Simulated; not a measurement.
**Collinear magnetic orders of LaNiO3**

Does LaNiO3 prefer parallel or opposed moments?

Main program and level: unnamed code; PBEsol with U = 6 eV on Ni d; plane-wave spin-polarised DFT, collinear, default PAW files, self-consistent single point.

## (1) The structure

Symmetry: R-3c, No. 167, trigonal system. The conventional cell has a = 5.454 Å, b = 5.454 Å, c = 13.106 Å, α = 90.00°, β = 90.00°, γ = 120.00°. Nearest to La lie 12 O at 2.47 to 2.98 Å. Ni has 6 O at 1.93 Å nearest. Nearest to O lie 2 Ni at 1.93 Å and 4 La at 2.47 to 2.98 Å. Farther neighbours and most contacts between anions are not listed.

As a file:

```cif
data_structure
_symmetry_space_group_name_H-M 'P 1'
_symmetry_Int_Tables_number 1
_cell_length_a 5.3851
_cell_length_b 5.3851
_cell_length_c 5.3851
_cell_angle_alpha 60.843
_cell_angle_beta 60.843
_cell_angle_gamma 60.843
_cell_volume 112.53
loop_
_atom_site_label
_atom_site_type_symbol
_atom_site_fract_x
_atom_site_fract_y
_atom_site_fract_z
_atom_site_occupancy
La1 La 0.25000 0.25000 0.25000 1
La2 La 0.75000 0.75000 0.75000 1
Ni3 Ni 0.00000 0.00000 0.00000 1
Ni4 Ni 0.50000 0.50000 0.50000 1
O5 O 0.79670 0.70330 0.25000 1
O6 O 0.25000 0.79670 0.70330 1
O7 O 0.70330 0.25000 0.79670 1
O8 O 0.20330 0.29670 0.75000 1
O9 O 0.75000 0.20330 0.29670 1
O10 O 0.29670 0.75000 0.20330 1
```

## (2) Start 1: ferro ++

The density is converged from the given moments; the state reached depends on that start.

All moments start parallel, the simplest order.

input.yaml reads:

```yaml
crystal:
  lattice:
    - [2.7268, 1.574318714, 4.3687333333]
    - [-2.7268, 1.574318714, 4.3687333333]
    - [0.0, -3.1486374281, 4.3687333333]
  atoms:
    - { symbol: La, position: [0.25, 0.25, 0.25] }
    - { symbol: La, position: [0.75, 0.75, 0.75] }
    - { symbol: Ni, position: [0.0, 0.0, 0.0], spin: 2.0 }
    - { symbol: Ni, position: [0.5, 0.5, 0.5], spin: 2.0 }
    - { symbol: O, position: [0.7967, 0.7033, 0.25] }
    - { symbol: O, position: [0.25, 0.7967, 0.7033] }
    - { symbol: O, position: [0.7033, 0.25, 0.7967] }
    - { symbol: O, position: [0.2033, 0.2967, 0.75] }
    - { symbol: O, position: [0.75, 0.2033, 0.2967] }
    - { symbol: O, position: [0.2967, 0.75, 0.2033] }
magnetization:
  spin_polarized: true
kpoints:
  mp_grid: { grid: [8, 8, 8] }
hamiltonian:
  xc: pbesol
  hubbard:
    sites: [{ species: Ni, l: d, u_eff: 6.0 }]
    projectors: ortho-atomic
scf:
  occupations: { method: fermi_dirac, width: 0.1 }
checkpoint:
  write: ground.run
  compress: false
  write_wavefunctions: false
  write_every: 100000
```

On the command line:

```
$ dft run input.yaml --threads 8 --pin off --max-ram 16384MiB --backend cpu --events-out ev --progress --plain --runs-dir out
```

Numbers of over 12 decimals in the logs are rounded to 6 here.

The program printed:

```text
Engine: dft, aarch64-unknown-linux-gnu
Pseudopotentials: kind: paw
Pseudopotential: La, paw, valence charge 11, recommended cutoff 420 eV (normal), La.paw
Pseudopotential: Ni, paw, valence charge 18, recommended cutoff 420 eV (normal), Ni.paw
Pseudopotential: O, paw, valence charge 6, recommended cutoff 420 eV (normal), O.paw
Functional definition: PBEsol
  exchange = pbesol_x
  correlation = pbesol_c
Crystal: 10 atoms, lattice volume = 112.526 Å³
Basis set: ecut = 420 eV, 2175 PW (Γ)
Bands: 59, of which v1, the nominal top of the filled ones, is band 47 counted from 1 (46 counted from 0)
Symmetry: 12 space group operations
Space group: R-3c (ITA 167), of the structure as read, at distance tolerance 4.8e-5 Å
Magnetic group: BNS 167.103 (UNI 1333), of the structure as read, at distance tolerance 4.8e-5 Å
k-points: 65 of 512
Non-local potential: La, projectors of the file, l = 0: 3, l = 1: 2, l = 2: 2, l = 3: 3
Non-local potential: Ni, projectors of the file, l = 0: 3, l = 1: 2, l = 2: 3, l = 3: 1
Non-local potential: O, projectors of the file, l = 0: 2, l = 1: 2, l = 2: 1
PAW form: soft (Blöchl's): semilocal exchange-correlation on the pseudo side does not see the compensation charge
PAW frozen core: La, regenerated for the run's functional, and the local potential with it (the file was generated under x = pbe(κ = 0.804, μ = 0.219515), c = pbe(β = 0.066725))
PAW frozen core: Ni, regenerated for the run's functional, and the local potential with it (the file was generated under x = pbe(κ = 0.804, μ = 0.219515), c = pbe(β = 0.066725))
PAW frozen core: O, regenerated for the run's functional, and the local potential with it (the file was generated under x = pbe(κ = 0.804, μ = 0.219515), c = pbe(β = 0.066725))
PAW one-centre angular grid: La, 590 points (default); XC on 64 Gauss nodes
PAW one-centre angular grid: Ni, 590 points (default); XC on 64 Gauss nodes
PAW one-centre angular grid: O, 110 points (default); XC on 64 Gauss nodes
Initial density: superposition of atomic densities (chi_scale 0.1, normalization cell, long waves kept (reshape's long-wave potential 0.00 eV rms))
Starting moments: Σ|m| = 4 μB on 2 of 10 sites
Initial wavefunctions: pseudopotential atomic-orbital guess
Functional: x = pbesol(κ = 0.804, μ = 0.123457), c = pbesol(β = 0.046)
SCF iter   1: F=—  HF=-27300.454649 eV  |F-HF|=—  |Δ(HF+E_count)|=         —  Δρ=1.89e-1 (↑6.09e-2 ↓1.89e-1)  dr2=4.10e1  dr2_m=7.80e0  M=1.084 μB ∫|m|=1.178 μB  β_m=0.30  ethr=3.10e-3  ⟨swp⟩=4.0  Hψ=24265  notcnv=0
preconditioner: auto → Kerker (q_TF=auto, 2.648 Å⁻¹)  [metal: Δε(μ)=0.006 eV  Ē_g=9.901 eV  σ=0.100 eV  W_gap=0.01  n_scr=26 (ndim 8)  ℏωp=30.1 eV  f_vac=0.000  D(μ)=4.76/eV (n_scr^D=50)]
spin=Collinear: Kerker preconditioning applied to the charge; magnetization (m = ρ↑ − ρ↓) channel mixes plain (no charge-response kernel on spin).
SCF iter   2: F=—  HF=-27297.687853 eV  |F-HF|=—  |Δ(HF+E_count)|=    2.77e0  Δρ=4.97e-2 (↑4.97e-2 ↓4.47e-2)  dr2=3.69e0  dr2_m=3.58e-1  M=2.530 μB ∫|m|=2.672 μB  β_m=0.30  ethr=3.10e-3  ⟨swp⟩=3.2  Hψ=18579  notcnv=0  defer=76
SCF iter   3: F=—  HF=-27298.240688 eV  |F-HF|=—  |Δ(HF+E_count)|=   5.53e-1  Δρ=3.44e-2 (↑2.90e-2 ↓3.44e-2)  dr2=8.10e-1  dr2_m=4.80e-1  M=2.016 μB ∫|m|=2.415 μB  β_m=0.30  ethr=3.10e-3  ⟨swp⟩=3.1  Hψ=13796  notcnv=0  defer=1
SCF iter   4: F=—  HF=-27298.931819 eV  |F-HF|=—  |Δ(HF+E_count)|=   6.91e-1  Δρ=2.08e-2 (↑1.02e-2 ↓2.08e-2)  dr2=1.74e-1  dr2_m=2.08e-1  M=2.003 μB ∫|m|=2.486 μB  β_m=1.00  ethr=8.62e-4  ⟨swp⟩=3.1  Hψ=16646  notcnv=0  defer=323
SCF iter   5: F=—  HF=-27299.286542 eV  |F-HF|=—  |Δ(HF+E_count)|=   3.55e-1  Δρ=1.25e-2 (↑4.38e-3 ↓1.25e-2)  dr2=2.71e-1  dr2_m=2.00e-2  M=2.001 μB ∫|m|=2.672 μB  β_m=1.00  ethr=1.85e-4  ⟨swp⟩=2.4  Hψ=14985  notcnv=0  defer=354
SCF iter   6: F=—  HF=-27299.534453 eV  |F-HF|=—  |Δ(HF+E_count)|=   2.48e-1  Δρ=4.78e-3 (↑3.09e-3 ↓4.78e-3)  dr2=4.90e-2  dr2_m=4.02e-3  M=2.001 μB ∫|m|=2.759 μB  β_m=1.00  ethr=1.85e-4  ⟨swp⟩=2.0  Hψ=12553  notcnv=0  defer=372
SCF iter   7: F=—  HF=-27299.673330 eV  |F-HF|=—  |Δ(HF+E_count)|=   1.39e-1  Δρ=6.76e-3 (↑6.76e-3 ↓5.22e-3)  dr2=9.28e-2  dr2_m=7.31e-4  M=2.001 μB ∫|m|=2.795 μB  β_m=0.30  ethr=5.22e-5  ⟨swp⟩=2.0  Hψ=13974  notcnv=0  defer=454
Mixer restart at iter 7: flushing history
spin-set hold released at iteration 7 (site moments contracting): the magnetisation degrees of freedom join the quasi-Newton model from the next iteration; the mixer history was flushed
SCF iter   8: F=—  HF=-27299.736068 eV  |F-HF|=—  |Δ(HF+E_count)|=   6.27e-2  Δρ=2.86e-3 (↑1.65e-3 ↓2.86e-3)  dr2=3.90e-3  dr2_m=4.62e-3  M=2.001 μB ∫|m|=2.874 μB  β_m=0.44  ethr=5.22e-5  ⟨swp⟩=2.2  Hψ=14058  notcnv=0  defer=453
SCF iter   9: F=—  HF=-27299.800615 eV  |F-HF|=—  |Δ(HF+E_count)|=   6.45e-2  Δρ=3.27e-3 (↑2.48e-3 ↓3.27e-3)  dr2=3.37e-3  dr2_m=8.03e-3  M=2.001 μB ∫|m|=2.949 μB  β_m=0.48  ethr=4.15e-6  ⟨swp⟩=2.1  Hψ=13502  notcnv=0  defer=453
[...]
SCF iter  16: F=—  HF=-27299.859222 eV  |F-HF|=—  |Δ(HF+E_count)|=   5.16e-4  Δρ=1.69e-4 (↑1.03e-4 ↓1.69e-4)  dr2=2.64e-5  dr2_m=5.62e-6  M=2.001 μB ∫|m|=3.236 μB  β_m=0.97  ethr=1.16e-7  ⟨swp⟩=2.0  Hψ=13248  notcnv=0  defer=406
SCF iter  17: F=—  HF=-27299.859391 eV  |F-HF|=—  |Δ(HF+E_count)|=   1.69e-4  Δρ=4.38e-5 (↑4.38e-5 ↓3.88e-5)  dr2=4.79e-6  dr2_m=1.53e-7  M=2.001 μB ∫|m|=3.238 μB  β_m=0.94  ethr=2.81e-8  ⟨swp⟩=2.2  Hψ=13661  notcnv=0  defer=406
SCF iter  18: F=—  HF=-27299.859394 eV  |F-HF|=—  |Δ(HF+E_count)|=         —  Δρ=2.14e-5 (↑1.35e-5 ↓2.14e-5)  dr2=1.06e-6  dr2_m=4.54e-8  M=2.001 μB ∫|m|=3.238 μB  β_m=1.00  ethr=5.09e-9  ⟨swp⟩=2.0  Hψ=13325  notcnv=0  defer=406
Mixer restart at iter 18: flushing history
SCF iter  19: F=—  HF=-27297.131137 eV  |F-HF|=—  |Δ(HF+E_count)|=         —  Δρ=6.51e-2 (↑5.20e-3 ↓6.51e-2)  dr2=3.54e0  dr2_m=1.17e0  M=1.612 μB ∫|m|=1.983 μB  ethr=5.32e-5  ⟨swp⟩=2.3  Hψ=12027  notcnv=0  defer=406
Mixer restart at iter 19: flushing history
SCF iter  20: F=—  HF=-27299.859394 eV  |F-HF|=—  |Δ(HF+E_count)|=         —  Δρ=2.88e-5 (↑2.14e-5 ↓2.88e-5)  dr2=2.41e-6  dr2_m=1.98e-8  M=2.001 μB ∫|m|=3.238 μB  β_m=0.94  ethr=1.13e-9  ⟨swp⟩=4.0  Hψ=21661  notcnv=0  defer=193
SCF iter  21: F=—  HF=-27299.859394 eV  |F-HF|=—  |Δ(HF+E_count)|=   4.51e-7  Δρ=3.95e-5 (↑3.95e-5 ↓3.40e-5)  dr2=3.26e-6  dr2_m=1.73e-8  M=2.001 μB ∫|m|=3.238 μB  β_m=0.69  ethr=1.13e-9  ⟨swp⟩=2.1  Hψ=15033  notcnv=0  defer=193
SCF iter  22: F=—  HF=-27299.859394 eV  |F-HF|=—  |Δ(HF+E_count)|=   7.13e-7  Δρ=1.07e-5 (↑7.45e-6 ↓1.07e-5)  dr2=4.05e-7  dr2_m=5.15e-9  M=2.001 μB ∫|m|=3.238 μB  β_m=0.72  ethr=1.13e-9  ⟨swp⟩=2.1  Hψ=13374  notcnv=0  defer=193
SCF iter  23: F=-27299.859394 eV  HF=-27299.859394 eV  |F-HF|=1.65e-8  |Δ(HF+E_count)|=   5.39e-8  Δρ=4.10e-6 (↑3.58e-6 ↓4.10e-6)  dr2=4.09e-8  dr2_m=1.30e-9  M=2.001 μB ∫|m|=3.238 μB  ethr=1.06e-10  ⟨swp⟩=2.8  Hψ=24184  notcnv=0
SCF 1 converged in 23 iterations: F = -27299.859394 eV  dr2 = 4.09e-8
  greatest PAW one-centre occupation: 1.001 electrons in one spin orbital (limit 2), on the Ni atom at site 3 (counted from 0), in its partial waves of l = 1
SCF converged after 23 iterations
Magnetization: 2.0006 μB (48.0003 up, 45.9997 down)
Absolute magnetization: 3.2389 μB (∫|ρ↑−ρ↓|, with the PAW one-centre terms)
Spin contamination: 0.4420 ħ² per cell (⟨S²⟩ above its minimum at these occupations)
Per-site moments (μB) at R_I (Å): [(0.0037205, 1.019748), (0.0037205, 1.019748), (1.235562, 0.797332), (1.235562, 0.797332), (-0.093304, 0.797332), (-0.093304, 0.797332), (-0.093304, 0.797332), (-0.093304, 0.797332), (-0.093304, 0.797332), (-0.093304, 0.797332)]
Free energy (F): -27299.859394 eV
Harris-Foulkes:  -27299.859394 eV  (|F-HF|=1.65e-8)
Internal energy: -27299.814061 eV  (E = F + TS)
E sigma→0 (E₀):  -27299.836727 eV
Entropy (-TS):   -0.045332 eV (-4.533 meV/atom)
Fermi energy:    12.627308 eV
--- Per-component energies (eV) ---
  E_band       = -658.749501
  E_kinetic    = 1985.367693
  E_local      = -11503.894444  (includes V_loc(G=0)·N_el)
  E_nonlocal   = 1756.411906
  E_hartree    = 4795.837529
  E_xc         = -883.285205
  E_vxc        = -1074.955024  (∫ρ·V_xc dr)
  E_hubbard    = 3.724004  (on-site DFT+U / exact-exchange correction)
  E_vhub       = -42.205648  (the Hubbard potential's part of the band-sum identity)
  E_paw        = -14751.820262  (= ΣΔE_a)
  E_vpaw       = -1371.171598  (= ΣTr[D̂ρ^β])
  E_aug_tail   = 0.014995  (compensation charges beyond the density's cutoff)
  E_ewald      = -8703.115601
  E_core_change = 0.945324  (= ΣΔE_core)
  E_smearing   = -0.045332  (= −TS)
  E_closure    = 0.000000  (closes the sum)
  Σ components = -27299.859394   (vs F -27299.859394, Δ=0.00e0)
Occupation matrices written to <dir>
```

Run time: 18 s. Hardware: 8 threads of Arm Neoverse V2, shared host; peak memory 1.5 GiB; 2.2 min of CPU time.

In the SCF lines HF is the Harris–Foulkes energy and dr2 the Hartree energy of the density residual, in eV; the loop may stop once dr2 is under the threshold and the program's other checks hold. Hψ counts applications of the Hamiltonian.

Site moment by atom:

```
atom  site moment (μB)
 La1              0.00
 La2              0.00
 Ni3              1.24
 Ni4              1.24
  O5             -0.09
  O6             -0.09
  O7             -0.09
  O8             -0.09
  O9             -0.09
 O10             -0.09
```

The run ends ferromagnetic, with moments up to 1.24 μB.

## (3) Run 2 (antiferro +−)

Now an order with opposed moments, at the same cutoff and smearing.

The shells start from the occupation matrices of the lowest run so far, in the hope that the orders share one orbital state.

Edit input.yaml of step 2 so:

```diff
@@ -9,3 +9,3 @@
     - { symbol: Ni, position: [0.0, 0.0, 0.0], spin: 2.0 }
-    - { symbol: Ni, position: [0.5, 0.5, 0.5], spin: 2.0 }
+    - { symbol: Ni, position: [0.5, 0.5, 0.5], spin: -2.0 }
     - { symbol: O, position: [0.7967, 0.7033, 0.25] }
@@ -23,3 +23,34 @@
   hubbard:
-    sites: [{ species: Ni, l: d, u_eff: 6.0 }]
+    occupation_matrices:
+      a2_more:
+        matrix:
+          - [0.9959, 0.0, 0.0, 0.0, 0.0]
+          - [0.0, 0.9246, 0.0, 0.0289, -0.0442]
+          - [0.0, 0.0, 0.9246, -0.0442, -0.0289]
+          - [0.0, 0.0289, -0.0442, 0.9575, 0.0]
+          - [0.0, -0.0442, -0.0289, 0.0, 0.9575]
+      a2_less:
+        matrix:
+          - [0.9944, 0.0, 0.0, 0.0, 0.0]
+          - [0.0, 0.5151, 0.0, 0.1141, -0.3262]
+          - [0.0, 0.0, 0.5151, -0.3262, -0.1141]
+          - [0.0, 0.1141, -0.3262, 0.7454, 0.0]
+          - [0.0, -0.3262, -0.1141, 0.0, 0.7454]
+      a3_more:
+        matrix:
+          - [0.9959, 0.0, 0.0, 0.0, 0.0]
+          - [0.0, 0.9246, 0.0, -0.0289, -0.0442]
+          - [0.0, 0.0, 0.9246, -0.0442, 0.0289]
+          - [0.0, -0.0289, -0.0442, 0.9575, 0.0]
+          - [0.0, -0.0442, 0.0289, 0.0, 0.9575]
+      a3_less:
+        matrix:
+          - [0.9944, 0.0, 0.0, 0.0, 0.0]
+          - [0.0, 0.5151, 0.0, -0.1141, -0.3262]
+          - [0.0, 0.0, 0.5151, -0.3262, 0.1141]
+          - [0.0, -0.1141, -0.3262, 0.7454, 0.0]
+          - [0.0, -0.3262, 0.1141, 0.0, 0.7454]
+    sites:
+      - { site: 2, l: d, u_eff: 6.0, starting_ns: [{ spin: up, occupation_matrix: a2_more }, { spin: down, occupation_matrix: a2_less }] }
+      - { site: 3, l: d, u_eff: 6.0, starting_ns: [{ spin: up, occupation_matrix: a3_less }, { spin: down, occupation_matrix: a3_more }] }
     projectors: ortho-atomic
@@ -27,2 +58,3 @@
   occupations: { method: fermi_dirac, width: 0.1 }
+  lower_state_search: "off"
 checkpoint:
```

The program printed:

```text
[...]
Crystal: 10 atoms, lattice volume = 112.526 Å³
Basis set: ecut = 420 eV, 2175 PW (Γ)
Bands: 59, of which v1, the nominal top of the filled ones, is band 47 counted from 1 (46 counted from 0)
Symmetry: 6 space group operations
[...]
k-points: 90 of 512
[...]
Starting moments: Σ|m| = 4 μB on 2 of 10 sites
Starting magnetic order: altermagnet, g-wave, bulk spin-momentum locking; spin-degenerate planes through Γ normal to [0 1 -1], [1 -1 0], [1 0 -1] of the run's lattice
[...]
SCF iter   1: F=—  HF=-27301.818000 eV  |F-HF|=—  |Δ(HF+E_count)|=         —  Δρ=1.03e-1 (↑1.03e-1 ↓1.03e-1)  dr2=2.41e1  dr2_m=3.24e0  M=-0.000 μB ∫|m|=2.101 μB  β_m=0.30  ethr=3.10e-3  ⟨swp⟩=4.0  Hψ=33266  notcnv=0
[...]
SCF iter  15: F=—  HF=-27299.053800 eV  |F-HF|=—  |Δ(HF+E_count)|=   3.93e-4  Δρ=8.67e-4 (↑8.65e-4 ↓8.67e-4)  dr2=2.72e-4  dr2_m=6.59e-4  M=0.000 μB ∫|m|=2.382 μB  β_m=0.30  ethr=3.75e-9  ⟨swp⟩=2.9  Hψ=19766  notcnv=0  defer=982
[...]
spin-set hold released at iteration 15 (site moments' squared step at or under half its running peak, from the soft ceiling on): the magnetisation degrees of freedom join the quasi-Newton model from the next iteration; the mixer history was flushed
SCF iter  16: F=—  HF=-27299.054056 eV  |F-HF|=—  |Δ(HF+E_count)|=   2.55e-4  Δρ=7.49e-4 (↑7.49e-4 ↓7.49e-4)  dr2=3.93e-5  dr2_m=5.39e-4  M=-0.000 μB ∫|m|=2.378 μB  β_m=0.65  ethr=3.75e-9  ⟨swp⟩=3.3  Hψ=24155  notcnv=0  defer=982
[...]
SCF iter  27: F=-27299.055357 eV  HF=-27299.055357 eV  |F-HF|=1.57e-9  |Δ(HF+E_count)|=   7.38e-8  Δρ=1.32e-6 (↑1.32e-6 ↓1.11e-6)  dr2=4.63e-9  dr2_m=1.94e-10  M=-0.000 μB ∫|m|=2.343 μB  ethr=2.21e-11  ⟨swp⟩=1.8  Hψ=29848  notcnv=0
SCF 1 converged in 27 iterations: F = -27299.055357 eV  dr2 = 4.63e-9
[...]
SCF converged after 27 iterations
an eigenvalue changed by more than its tolerance at an iteration that met the thresholds in force, so the SCF went on 2 times, its first undamped step at iteration 25: the last check found none over its tolerance
Magnetization: -0.0000 μB (47.0000 up, 47.0000 down)
Absolute magnetization: 2.3446 μB (∫|ρ↑−ρ↓|, with the PAW one-centre terms)
[...]
Per-site moments (μB) at R_I (Å): [(6.099636568319488e-8, 1.019748), (6.099636564312398e-8, 1.019748), (1.045387, 0.797332), (-1.045413, 0.797332), (-9.945827514427109e-7, 0.797332), (-9.945827513613919e-7, 0.797332), (-9.945827512011453e-7, 0.797332), (-9.94582751401733e-7, 0.797332), (-9.945827513219987e-7, 0.797332), (-9.945827513374075e-7, 0.797332)]
Free energy (F): -27299.055357 eV
[...]
Internal energy: -27298.917283 eV  (E = F + TS)
E sigma→0 (E₀):  -27298.986320 eV
Entropy (-TS):   -0.138074 eV (-13.807 meV/atom)
Fermi energy:    12.483165 eV
[...]
--- Specified on-site occupations, and those of the state reported ---
  electrons in the specified blocks: 16.5510 specified, 16.7047 found
  site 2 (l=d) ↓: largest change of an orbital's occupation 0.0828; electrons 3.5154 specified, 3.6560 found; spectral distance 0.1039
  site 3 (l=d) ↑: largest change of an orbital's occupation 0.0828; electrons 3.5154 specified, 3.6559 found; spectral distance 0.1039
[...]
Occupation matrices written to <dir>
```

Elapsed: 29 s, on 8 threads; peak memory 1.5 GiB; 3.8 min of CPU time.

Site moment by atom:

```
atom  site moment (μB)
 La1              0.00
 La2              0.00
 Ni3              1.05
 Ni4             -1.05
  O5              0.00
  O6              0.00
  O7              0.00
  O8              0.00
  O9              0.00
 O10              0.00
```

The run ends antiferromagnetic, with moments up to 1.05 μB, 80.4 meV an atom above the first run in free energy.

(Continued in part 2 of 2.)

[Logs and program files are shortened in this print: banners, set-up blocks, solver, clock and traceback lines can be left out without a mark of their own.]

[Logs are printed without paths, hosts, clocks, repeated set-up lines and the standing remarks that a program may print on its own settings, such as how far it seeks lower states.]

[Hosts, paths, dates, database ids (printed as entryN), source tags and the programs' standing remarks are cut or masked in the printed files.]

[Where a cell is said to come from a database of computed structures, the database is the Materials Project.]
